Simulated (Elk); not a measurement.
# Fixed-spin-moment curve of VS2

Aim: the energy of VS2 as a function of its total spin moment.

Main program and level: Elk 11.2.3 (patched build); PBEsol; all-electron APW+lo, Dirac cores, scalar-relativistic bands.

**1. The structure**

Symmetry: P-3m1, No. 164, trigonal system. Conventional cell: a = 3.270 Å, b = 3.270 Å, c = 5.933 Å, α = 90.00°, β = 90.00°, γ = 120.00°. V has 6 S at 2.36 Å nearest. Nearest to S lie 3 V at 2.36 Å. Farther neighbours and most contacts between anions are not listed.

The cell comes from a database of computed structures and need not be the stable phase.

**2. The free run**

The free run shows where the moment settles by itself and gives the state from which the held runs start.

The last three numbers of an atom's line are a seed field in its sphere. It points against the wanted moment and shrinks by the factor reducebf each loop.

File elk.in:

```
tasks
  0

xctype
  22

rgkmax
  7.0

nempty
  12

swidth
  0.003

reducebf
  0.6

epsengy
  1e-05

maxscl
  120

lmaxi
  2

mixtype
  3

mixsdb
  8

lmaxapw
  10

lmaxo
  8

spinpol
  .true.

sppath
  './'

avec
  6.17877179919 0.00000000000 0.00000000000
  -3.08938589969 5.35097334231 0.00000000000
  0.00000000000 0.00000000000 11.21188072305

atoms
  2
  'V.in'
  1
  0.0000000000 0.0000000000 0.0000000000   0.000000 0.000000 -0.150000
  'S.in'
  2
  0.6666666700 0.3333333300 0.7606233300   0.000000 0.000000 0.000000
  0.3333333300 0.6666666700 0.2393766700   0.000000 0.000000 0.000000

ngridk
  8 8 4
```

Run with:

```sh
> OMP_NUM_THREADS=2 elk
```

Numbers of over 12 decimals in the logs are rounded to 6 here.

The log of the run:

```text
Warning(gndstate): core states of species 2 leak from the muffin-tin :   0.1277672595E-03

--- INFO.OUT ---
┌─────────────────────────┐
│ Elk code version 11.2.3 │
└─────────────────────────┘

All units are atomic (Hartree, Bohr, etc.)

┌─────────────────────────────────────────────────┐
│ Ground-state run starting from atomic densities │
└─────────────────────────────────────────────────┘

Lattice vectors :
   6.178771799       0.000000000       0.000000000
  -3.089385900       5.350973342       0.000000000
   0.000000000       0.000000000       11.21188072

Reciprocal lattice vectors :
   1.016898748      0.5871067659      -0.000000000
   0.000000000       1.174213532       0.000000000
   0.000000000      -0.000000000      0.5604042232

Unit cell volume      :    370.6921694
Brillouin zone volume :   0.6691541767

Muffin-tin inner radius fraction :   0.1000000000E-01

Nuclei treated as point charges

Species : 1 (V)
 parameters loaded from : V.in
 name : vanadium
 nuclear charge    :   -23.00000000
 electronic charge :    23.00000000
 atomic mass :    92860.67382
 muffin-tin radius :    2.303047876
 number of radial points in muffin-tin :    993
 inner part over the whole radius :   0.9886211789E-02
 number on inner part of muffin-tin    :    698
 approximate nuclear radius :   0.6897515165E-04
 number of mesh points to nuclear radius :    327
 atomic positions (lattice), magnetic fields (Cartesian) :
  1 :   0.00000000  0.00000000  0.00000000    0.00000000  0.00000000 -0.15000000

Species : 2 (S)
 parameters loaded from : S.in
 name : sulphur
 nuclear charge    :   -16.00000000
 electronic charge :    16.00000000
 atomic mass :    58450.91931
 muffin-tin radius :    2.111127220
 number of radial points in muffin-tin :    793
 inner part over the whole radius :   0.9823342184E-02
 number on inner part of muffin-tin    :    553
 approximate nuclear radius :   0.6195814986E-04
 number of mesh points to nuclear radius :    251
 atomic positions (lattice), magnetic fields (Cartesian) :
  1 :  -0.33333333  0.33333333 -0.23937667    0.00000000  0.00000000  0.00000000
  2 :   0.33333333 -0.33333333  0.23937667    0.00000000  0.00000000  0.00000000

Total number of atoms per unit cell :    3
Total muffin-tin volume :    129.9924982
 ratio of muffin-tin to unit cell volume :   0.3506750585

Spin treatment :
 spin-polarised
 global magnetic field (Cartesian) :    0.000000000       0.000000000       0.000000000
 collinear magnetisation in z-direction

Number of Bravais lattice symmetries :   24
Number of crystal symmetries         :   12
Crystal has inversion symmetry
Real symmetric eigensolver will be used

k-point grid :      8     8     4
k-point offset :    0.000000000       0.000000000       0.000000000
k-point set is reduced with full crystal symmetry group
Total number of k-points :       35

Muffin-tin radius times maximum |G+k| :    7.000000000
 using average radius
Maximum |G+k| for APW functions       :    3.218241698
Maximum (1/2)|G+k|²                   :    5.178539812
Maximum |G| for potential and density :    12.00000000
Constant for pseudocharge density :    7
 order of it for each species :   14  14
 order of it for pair densities of each species (exact exchange by exxq0 0: 16) :   11   9
Radial integration step length :    1

G-vector grid sizes :     24    24    45
Number of G-vectors :    10837

Maximum angular momentum used for
 APW functions            :   10
 outer part of muffin-tin :    8
 inner part of muffin-tin :    2

Total nuclear charge    :   -55.00000000
Total core charge       :    30.00000000
Total valence charge    :    25.00000000
Total excess charge     :    0.000000000
Total electronic charge :    55.00000000

Effective Wigner radius, rₛ :    1.171801468

Number of empty states         :     36
Total number of valence states :     98
Total number of core states    :     30

Third-order local-orbitals added for an l without core states : T
Total number of local-orbitals :     28

Exchange-correlation functional :     22     0     0
 PBEsol, Phys. Rev. Lett. 100, 136406 (2008)
 gradient requirement :    1
 generalised gradient approximation (GGA)

Smearing type :    3
 Fermi-Dirac
Smearing width :   0.3000000000E-02
Effective electronic temperature (K) :    947.3250744

Mixing type :    3
 Broyden mixing, J. Phys. A: Math. Gen. 17, L317 (1984)

Kohn-Sham potential initialised from atomic data

┌──────────────────────────────┐
│ Self-consistent loop started │
└──────────────────────────────┘

┌─────────────────┐
│ Loop number : 1 │
└─────────────────┘

Energies :
 Fermi                       :     0.100933
 sum of occupied eigenvalues :     -1006.0856560800
 electron kinetic            :      1756.2234039516
 core electron kinetic       :      1648.3084969669
 Coulomb                     :     -3408.1314753467
 Coulomb potential           :     -2636.8551234148
 nuclear-nuclear             :     -253.74713033852
 electron-nuclear            :     -3678.6813956360
 Hartree                     :      524.29705062787
 Madelung                    :     -2089.7039136393
 xc potential                :     -125.41153169094
 xc effective B-field        :    -0.24931863962306E-01
 external B-field            :      0.000000
 exchange                    :     -91.595685106135
 correlation                 :     -2.633564
 electron entropic           :    -0.81308062575124E-03
 total energy                :     -1746.1381335461
 (external B-field energy excluded from total)

Density of states at Fermi energy :    24.10730791
 (states/Hartree/unit cell)

Estimated indirect band gap :   0.5898046826E-02
 from k-point 30 to k-point 16
Estimated direct band gap   :   0.9632043417E-02
 at k-point 30

Charges :
 core                        :    30.00000000
 valence                     :    25.00000000
 interstitial                :    5.131685761
 muffin-tins (core leakage)
  species : 1 (V)
   atom 1                    :    21.14467442     ( -0.2195825122E-06)
  species : 2 (S)
   atom 1                    :    14.36181991     (  0.1293362650E-03)
   atom 2                    :    14.36181991     (  0.1293362650E-03)
 total in muffin-tins        :    49.86831424
 total calculated charge     :    54.99971203
 total charge                :    55.00000000
 error                       :   0.2879692796E-03

Moments :
 interstitial                :   0.7075079660E-01
 muffin-tins
  species : 1 (V)
   atom 1                    :    1.072718945
  species : 2 (S)
   atom 1                    :  -0.8468087510E-01
   atom 2                    :  -0.8468087510E-01
 total in muffin-tins        :   0.9033571951
 total moment                :   0.9741079917

┌─────────────────┐
│ Loop number : 2 │
└─────────────────┘

Energies :
 Fermi                       :     0.101322
 sum of occupied eigenvalues :     -1006.0599585393
 electron kinetic            :      1753.0535156223
 core electron kinetic       :      1646.5999466502
 Coulomb                     :     -3408.1975830883
 Coulomb potential           :     -2636.7599488739
 nuclear-nuclear             :     -253.74713033852
 electron-nuclear            :     -3678.9104190607
 Hartree                     :      524.45996631086
 Madelung                    :     -2089.8176086514
 xc potential                :     -122.31882540011
 xc effective B-field        :    -0.25152667327248E-01
 external B-field            :      0.000000
 exchange                    :     -91.602438894361
 correlation                 :     -2.633707
 electron entropic           :    -0.82422028113547E-03
 total energy                :     -1749.3810378347
 (external B-field energy excluded from total)

Density of states at Fermi energy :    24.47692341
 (states/Hartree/unit cell)

Estimated indirect band gap :   0.5884509591E-02
 from k-point 30 to k-point 16
Estimated direct band gap   :   0.9272569774E-02
 at k-point 30

Charges :
 core                        :    30.00000000
 valence                     :    25.00000000
 interstitial                :    5.128792503
 muffin-tins (core leakage)
  species : 1 (V)
   atom 1                    :    21.16087675     ( -0.2195834217E-06)
  species : 2 (S)
   atom 1                    :    14.35516537     (  0.1293533613E-03)
   atom 2                    :    14.35516537     (  0.1293533613E-03)
 total in muffin-tins        :    49.87120750
 total calculated charge     :    54.99971194
 total charge                :    55.00000000
 error                       :   0.2880623237E-03

Moments :
 interstitial                :   0.6960702108E-01
 muffin-tins
  species : 1 (V)
   atom 1                    :    1.077824400
  species : 2 (S)
   atom 1                    :  -0.8559398623E-01
   atom 2                    :  -0.8559398623E-01
 total in muffin-tins        :   0.9066364272
 total moment                :   0.9762434483

RMS change in Kohn-Sham potential (target) :    3.035385728     (  0.1000000000E-05)
Absolute change in total energy (target)   :    3.242904289     (  0.1000000000E-04)

[... loops 3 to 20 left out ...]

┌──────────────────┐
│ Loop number : 21 │
└──────────────────┘

Energies :
 Fermi                       :     0.204883
 sum of occupied eigenvalues :     -1000.8371414845
 electron kinetic            :      1758.4691734472
 core electron kinetic       :      1648.2530061760
 Coulomb                     :     -3409.6589363334
 Coulomb potential           :     -2635.9719539333
 nuclear-nuclear             :     -253.74713033852
 electron-nuclear            :     -3682.6368214718
 Hartree                     :      526.72501547694
 Madelung                    :     -2091.6729593668
 xc potential                :     -123.32898464424
 xc effective B-field        :    -0.53764414378131E-02
 external B-field            :      0.000000
 exchange                    :     -91.725678214931
 correlation                 :     -2.637017
 electron entropic           :    -0.15917699045840E-02
 total energy                :     -1745.5540496246
 (external B-field energy excluded from total)

Density of states at Fermi energy :    52.54666694
 (states/Hartree/unit cell)

Estimated indirect band gap :   0.1716284288E-02
 from k-point 28 to k-point 11
Estimated direct band gap   :   0.5864447863E-02
 at k-point 1

Charges :
 core                        :    30.00000000
 valence                     :    25.00000000
 interstitial                :    5.105176408
 muffin-tins (core leakage)
  species : 1 (V)
   atom 1                    :    21.40962873     ( -0.2195976307E-06)
  species : 2 (S)
   atom 1                    :    14.24259743     (  0.1277672599E-03)
   atom 2                    :    14.24259743     (  0.1277672599E-03)
 total in muffin-tins        :    49.89482359
 total calculated charge     :    54.99973752
 total charge                :    55.00000000
 error                       :   0.2624750866E-03

Moments :
 interstitial                :   0.5825619999E-01
 muffin-tins
  species : 1 (V)
   atom 1                    :   0.4853452100
  species : 2 (S)
   atom 1                    :  -0.1832228724E-01
   atom 2                    :  -0.1832228724E-01
 total in muffin-tins        :   0.4487006356
 total moment                :   0.5069568356

RMS change in Kohn-Sham potential (target) :   0.5491038439E-07 (  0.1000000000E-05)
Absolute change in total energy (target)   :   0.1227777830E-05 (  0.1000000000E-04)

Convergence targets achieved

┌──────────────────┐
│ Loop number : 22 │
└──────────────────┘

Energies :
 Fermi                       :     0.204883
 sum of occupied eigenvalues :     -1000.8371421052
 electron kinetic            :      1758.4691721616
 core electron kinetic       :      1648.2530059549
 Coulomb                     :     -3409.6589355839
 Coulomb potential           :     -2635.9719542784
 nuclear-nuclear             :     -253.74713033852
 electron-nuclear            :     -3682.6368196138
 Hartree                     :      526.72501436840
 Madelung                    :     -2091.6729584447
 xc potential                :     -123.32898375707
 xc effective B-field        :    -0.53762557364289E-02
 external B-field            :      0.000000
 exchange                    :     -91.725678003421
 correlation                 :     -2.637017
 electron entropic           :    -0.15917864941840E-02
 total energy                :     -1745.5540499830
 (external B-field energy excluded from total)

Density of states at Fermi energy :    52.54737736
 (states/Hartree/unit cell)

Estimated indirect band gap :   0.1716210140E-02
 from k-point 28 to k-point 11
Estimated direct band gap   :   0.5864133202E-02
 at k-point 1

Charges :
 core                        :    30.00000000
 valence                     :    25.00000000
 interstitial                :    5.105176550
 muffin-tins (core leakage)
  species : 1 (V)
   atom 1                    :    21.40962876     ( -0.2195977498E-06)
  species : 2 (S)
   atom 1                    :    14.24259735     (  0.1277672595E-03)
   atom 2                    :    14.24259735     (  0.1277672595E-03)
 total in muffin-tins        :    49.89482345
 total calculated charge     :    54.99973753
 total charge                :    55.00000000
 error                       :   0.2624749708E-03

Moments :
 interstitial                :   0.5825558642E-01
 muffin-tins
  species : 1 (V)
   atom 1                    :   0.4853367289
  species : 2 (S)
   atom 1                    :  -0.1832130262E-01
   atom 2                    :  -0.1832130262E-01
 total in muffin-tins        :   0.4486941237
 total moment                :   0.5069497101

┌──────────────────────────────┐
│ Self-consistent loop stopped │
└──────────────────────────────┘

Warning : core states of species 2 leak from the muffin-tin :   0.1277672595E-03

Wrote STATE.OUT
```

It took 3.7 min on 2 threads of Arm Neoverse V2, shared host; peak memory 0.18 GiB.

Spin moment in the muffin-tin sphere by atom:

| atom | spin moment in the muffin-tin sphere (μB) |
| --- | --- |
| V1 | 0.485 |
| S2 | -0.018 |
| S3 | -0.018 |

This step gave:

```
density of states at the Fermi level : 1.931 states/eV/cell
moment between the spheres           : 0.05826 μB
magnetization                        : 0.5070 μB
final state                          : ferromagnetic
```

After 22 cycles the largest moment stands at 0.485 μB.

(Part 1 of 2 ends here.)

[Logs and program files are shortened in this print: banners, set-up blocks, solver, clock and traceback lines can be left out without a mark of their own.]

[Logs are printed without paths, hosts, clocks, repeated set-up lines and the standing remarks that a program may print on its own settings, such as how far it seeks lower states.]

[Hosts, paths, dates, database ids (printed as entryN), source tags and the programs' standing remarks are cut or masked in the printed files.]

[Where a cell is said to come from a database of computed structures, the database is the Materials Project.]
